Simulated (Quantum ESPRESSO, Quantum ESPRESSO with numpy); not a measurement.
# What limits the mobility in MgO (Periclase), part 2 of 2

Estimate the carrier mobilities of MgO (Periclase) from masses, dielectric constants, phonons and deformation potentials.

Quantum ESPRESSO 7.5; DFT PBEsol, scalar-relativistic, plane waves, PseudoDojo norm-conserving pseudopotentials.

So far, mean eps_0 (ions relaxed, fixed cell): step 6 (dynmat.x) 10.5.

The database entry behind the starting cell differs from later determinations by our own check (about 0.1 % long), so it need not match the best structure at ambient conditions.

## (7) Zone-centre modes with the field of longitudinal waves

Input file dynmat.in:

```
&INPUT
  fildyn = 'g.dyn'
  asr    = 'simple'
  fileig = 'dynmat.eig'
  q(1)   = 1.0
  q(2)   = 0.0
  q(3)   = 0.0
/
```

Command:

```sh
> dynmat.x -in dynmat.in > dynmat.out
```

The log of the run:

```text
[banner, memory and clock lines left out]
Program DYNMAT v.7.5

     Reading Dynamical Matrix from file g.dyn
     ...Force constants read
     ...epsilon and Z* read

     Polarizability (A^3 units)
     multiply by 0.572985 for Clausius-Mossotti correction
         3.335503   -0.000000   -0.000000
         0.000000    3.335503   -0.000000
        -0.000000   -0.000000    3.335503

     IR activities are in (D/A)^2/amu units

# mode   [cm-1]    [THz]      IR
    1     -0.00   -0.0000    0.0000
    2      0.00    0.0000    0.0000
    3      0.00    0.0000    0.0000
    4    384.74   11.5343    9.4381
    5    384.74   11.5343    9.4381
    6    692.72   20.7671    9.4381
```

Run time: 0.47 s. Hardware: 1 thread of Arm Neoverse V2, shared host; peak memory 0.36 GiB.

This step gave:

```yaml
frequencies: 0, 0, 0, 384.7, 384.7, 692.7 cm⁻¹
```

## (8) Models fed with these numbers

The masses and dielectric data now enter closed formulas: Feynman's polaron for polar coupling, and, with the potentials and the stiffness, relaxation times for acoustic, polar and impurity scattering.

This step: DFT PBEsol, scalar-relativistic, plane waves, PseudoDojo norm-conserving pseudopotentials (Quantum ESPRESSO with numpy post-processing).

Numbers from this step:

* electron hydrogenic level: 42.4 meV, effective-mass donor or acceptor, conductivity mass and static constant
* electron bohr radius: 16.2 Å

Parabolic valleys; elastic rates added, polar scattering with in-scattering (Rode's ladder). Electrons at 300 K, model:

| n = N_ionised (cm^-3) | mobility (cm²/Vs) | \|S\| (uV/K) | conductivity (S/cm) | power factor (uW/cm K²) |
| --- | --- | --- | --- | --- |
| 1.00e15 | 335 | 909 | 0.0537 | 0.0444 |
| 1.00e16 | 328 | 712 | 0.526 | 0.267 |
| 1.00e17 | 294 | 518 | 4.71 | 1.27 |
| 1.00e18 | 207 | 328 | 33.2 | 3.58 |
| 1.00e19 | 112 | 139 | 179 | 3.46 |
| 1.00e20 | 79.2 | 41 | 1270 | 2.16 |

Isotropic Froehlich model, one effective LO mode; binding, v, w, mass and radius near 0 K, while the mobility takes v and w at 300 K. Polarons, by row:

| carrier | Froehlich alpha | alpha hw (meV) | Feynman binding energy (meV) | v | w | model mass v²/w² (band masses) | radius (Å) | Hellwarth mobility at 300 K (cm²/Vs) |
| --- | --- | --- | --- | --- | --- | --- | --- | --- |
| electron | 1.58 | 135 | 139 | 3.14 | 2.73 | 1.31 | 22.7 | 89.3 |
| hole | 4.26 | 366 | 394 | 3.72 | 2.25 | 2.73 | 4.74 | 2.4 |

300 K, model. The mobility, electron, mobility by carriers:

| carriers (cm^-3) | mobility, electron, mobility (cm²/Vs) |
| --- | --- |
| 1.0e15 | 335 |
| 1.0e16 | 328 |
| 1.0e17 | 294 |
| 1.0e18 | 207 |
| 1.0e19 | 112 |
| 1.0e20 | 79.2 |

Models at n = N_ionised = 1e16 cm^-3; no intervalley or optical deformation scattering. Electron mobility against temperature; values in cm²/Vs:

| temperature (K) | Hellwarth polaron | acoustic | polar optical | impurity | total |
| --- | --- | --- | --- | --- | --- |
| 100 | 27000 | 39200 | 3.0e5 | 11800 | 7060 |
| 150 | 1410 | 21300 | 11200 | 18700 | 4300 |
| 200 | 342 | 13900 | 2100 | 26300 | 1560 |
| 300 | 89.3 | 7550 | 356 | 43100 | 328 |
| 400 | 47.3 | 4900 | 136 | 61500 | 130 |
| 500 | 32.6 | 3510 | 74.5 | 81400 | 72.4 |
| 700 | 21.6 | 2120 | 37.3 | 1.2e5 | 36.6 |

Models at n = N_ionised = 1e16 cm^-3; no intervalley or optical deformation scattering. Hole mobility, Hellwarth polaron against temperature:

| temperature (K) | hole mobility, Hellwarth polaron (cm²/Vs) |
| --- | --- |
| 100 | 733 |
| 150 | 38.4 |
| 200 | 9.35 |
| 300 | 2.4 |
| 400 | 1.26 |
| 500 | 0.88 |
| 700 | 0.611 |

Formulas: α = (e²/4πε₀ħ)(1/ε∞ − 1/ε₀)√(m/2ħω) with the density-of-states mass of one valley; Feynman's variational v and w at temperature (Ōsaka), with Hellwarth's mobility on the conductivity mass; acoustic rate ∝ D² kT g(E)/C; Brooks–Herring impurities; elastic rates added at each energy, and the polar term solved with its in-scattering on Rode's ladder of energies E ± ħω; hydrogenic level 13.6 eV · m/ε₀² on the conductivity mass. The relaxation-time rows were computed again from the same inputs, since a first pass had left out the in-scattering and read low.

The models took:

| Property | Result |
| --- | --- |
| masses from | DFT PBEsol, scalar-relativistic, plane waves, PseudoDojo norm-conserving pseudopotentials  |
| coupling from | DFT PBEsol, scalar-relativistic, plane waves, PseudoDojo norm-conserving pseudopotentials  |
| ε∞ | 3.236  |
| ε static | 10.49  |
| LO energy | 85.89 meV, effective (Hellwarth-Biaggio B) |
| longitudinal modulus | 325.1 GPa |
| potential reference | deepest semicore band  |
| electron DOS mass | 0.343 m_e, one valley and band |
| electron conductivity mass | 0.343 m_e |
| electron valleys or bands | 1  |
| electron deformation potential | 6.18 eV (0.5 at least) |
| hole DOS mass | 2.51 m_e, one valley and band |
| hole conductivity mass | 2.27 m_e |
| hole valleys or bands | 3  |

## (9) Summary of results

```yaml
electron_polaron: α = 1.58, binding 139 meV, Hellwarth mobility (polar modes) 89.3 cm²/Vs at 300 K
hole_polaron: α = 4.26, binding 394 meV, Hellwarth mobility (polar modes) 2.4 cm²/Vs at 300 K
electron_mobility_model_300_k_1e17_cm_minus3: 294 cm²/Vs
electron_hydrogenic_level: 42.4 meV, effective-mass donor or acceptor, conductivity mass and static constant
electron_bohr_radius: 16.2 Å
```

What this shows: The relaxation-time mobilities include in-scattering, computed again from the inputs after a first pass without it. Both carriers couple with intermediate strength, and form large polarons of raised mass. No relaxation-time mobility is given for the hole: its polar coupling is too strong for a scattering picture. The continuum model cannot tell whether a carrier traps itself on a few atoms, as holes do in many halides and oxides. Two models stand side by side: the polaron model dresses the carrier and counts polar modes alone, while the relaxation-time model keeps the bare mass and adds acoustic and impurity scattering, so their mobilities need not agree. Hellwarth's formula also reads low where kT is well under the phonon energy, by about 3kT/2ħω. For electrons at 300 K and 1e16 cm⁻³ the polar optical scattering limits the model's mobility. These are closed-form models on parabolic, isotropic bands, good for trends. They leave out intervalley, optical deformation and piezoelectric scattering, so where polar coupling is weak the mobilities can be several times too high, for holes up to ten times. Semilocal functionals usually give gaps that are too small, and light masses that are too light along with them. Without spin–orbit coupling the valence top is threefold; the coupling would split off one band and change the heavy-hole masses.

Calculation against experiment:

```
               quantity  measured  PBEsol PseudoDojo norm-conserving, Quantum ESPRESSO
ε∞ (mean of the tensor)      2.95                                        3.24 (+9.7 %)
```

Measured values from arxiv:0704.2267 (2007).

Verdict: The ε∞ is off by +9.7 %: fair agreement. The grades are ours: good and fair within 7 and 18 % for the ε∞.

[Launcher and loader lines and one remark on files are left out of these logs.]

[Logs are printed without paths, hosts, clocks, repeated set-up lines and the standing remarks that a program may print on its own settings, such as how far it seeks lower states.]

[Hosts, paths, dates, database ids (printed as entryN), source tags and the programs' standing remarks are cut or masked in the printed files.]
